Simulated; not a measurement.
# Whose spectrum is this?

Method: PBE, independent particles, without spin-orbit coupling, line width 0.1 eV (Gaussian); metals get a typed carrier damping. The response is along the first axis of the cell.

E (eV), absorbance (%) and a bar:
```
     0.00       0.00 
     0.50       0.00 
     1.00       0.00 
     1.50       0.00 
     2.00       0.00 
     2.50      10.56 ############
     3.00      12.92 ##############
     3.50      11.60 #############
     4.00       7.03 ########
     4.50      11.32 #############
     5.00      27.12 ##############################
     5.50      13.72 ###############
     6.00      16.67 ##################
     6.50      11.87 #############
     7.00      10.12 ###########
     7.50      13.78 ###############
     8.00      11.15 ############
     8.50      16.73 ###################
     9.00      13.68 ###############
     9.50       8.83 ##########
    10.00       9.29 ##########
```

Question: Which of these systems gave the spectrum?
A. WS2F2 sheet (Amm2)
B. CdH2SO sheet (P3m1)
C. CaH2S2 sheet (C2/m)
D. WSO sheet (P3m1)

Answer: D. WSO sheet (P3m1): least direct gap 2.33 eV, static polarisability 5.45 Å, strongest peak along the first axis at 4.95 eV. The others: WS2F2 sheet (Amm2), least direct gap 2.27 eV, static polarisability 1.30 Å, strongest peak along the first axis at 3.86 eV; CdH2SO sheet (P3m1), least direct gap 1.53 eV, static polarisability 1.52 Å, strongest peak along the first axis at 6.04 eV; CaH2S2 sheet (C2/m), least direct gap 3.83 eV, static polarisability 1.29 Å, strongest peak along the first axis at 7.01 eV.

Cells made by substitution are models, which may or may not match a known phase.

Wall times in the study that this comes from, which may hold more runs than are used here (PBE, cutoff 420 eV), on shared hosts:

| run | formula | atoms | k-mesh | dense mesh | hardware | wall time |
| --- | --- | --- | --- | --- | --- | --- |
| cell relaxation | WSO | 3 | 11×11×1 | – | 4 threads of Intel Xeon Platinum 8488C (Sapphire Rapids) | 14 s |
| SCF and bands | WSO | 3 | 10×10×1 | – | 4 threads of Intel Xeon Platinum 8488C (Sapphire Rapids) | 4.6 s |
| SCF and optical response | WSO | 3 | 10×10×1 | 18×18×1 | 4 threads of Intel Xeon Platinum 8488C (Sapphire Rapids) | 19 s |
| cell relaxation | WS2F2 | 5 | 6×6×1 | – | 4 threads of Intel Xeon 6975P-C (Granite Rapids) | 1.7 min |
| SCF and bands | WS2F2 | 5 | 5×5×1 | – | 4 threads of Intel Xeon 6975P-C (Granite Rapids) | 6.4 s |
| SCF and optical response | WS2F2 | 5 | 5×5×1 | 6×6×1 | 4 threads of Intel Xeon 6975P-C (Granite Rapids) | 19 s |
| cell relaxation | CdH2SO | 5 | 8×8×1 | – | 4 threads of Intel Xeon Platinum 8488C (Sapphire Rapids) | 14 s |
| SCF and bands | CdH2SO | 5 | 8×8×1 | – | 4 threads of Intel Xeon Platinum 8488C (Sapphire Rapids) | 8.4 s |
| SCF and optical response | CdH2SO | 5 | 8×8×1 | 12×12×1 | 4 threads of Intel Xeon Platinum 8488C (Sapphire Rapids) | 38 s |
| cell relaxation | CaH2S2 | 5 | 7×7×1 | – | 4 threads of Intel Xeon Platinum 8375C at 2.90GHz (Ice Lake) | 23 s |
| SCF and bands | CaH2S2 | 5 | 7×7×1 | – | 4 threads of Intel Xeon Platinum 8375C at 2.90GHz (Ice Lake) | 5.9 s |
| SCF and optical response | CaH2S2 | 5 | 7×7×1 | 10×10×1 | 4 threads of Intel Xeon Platinum 8375C at 2.90GHz (Ice Lake) | 29 s |

[Logs are printed without paths, hosts, clocks, repeated set-up lines and the standing remarks that a program may print on its own settings, such as how far it seeks lower states.]
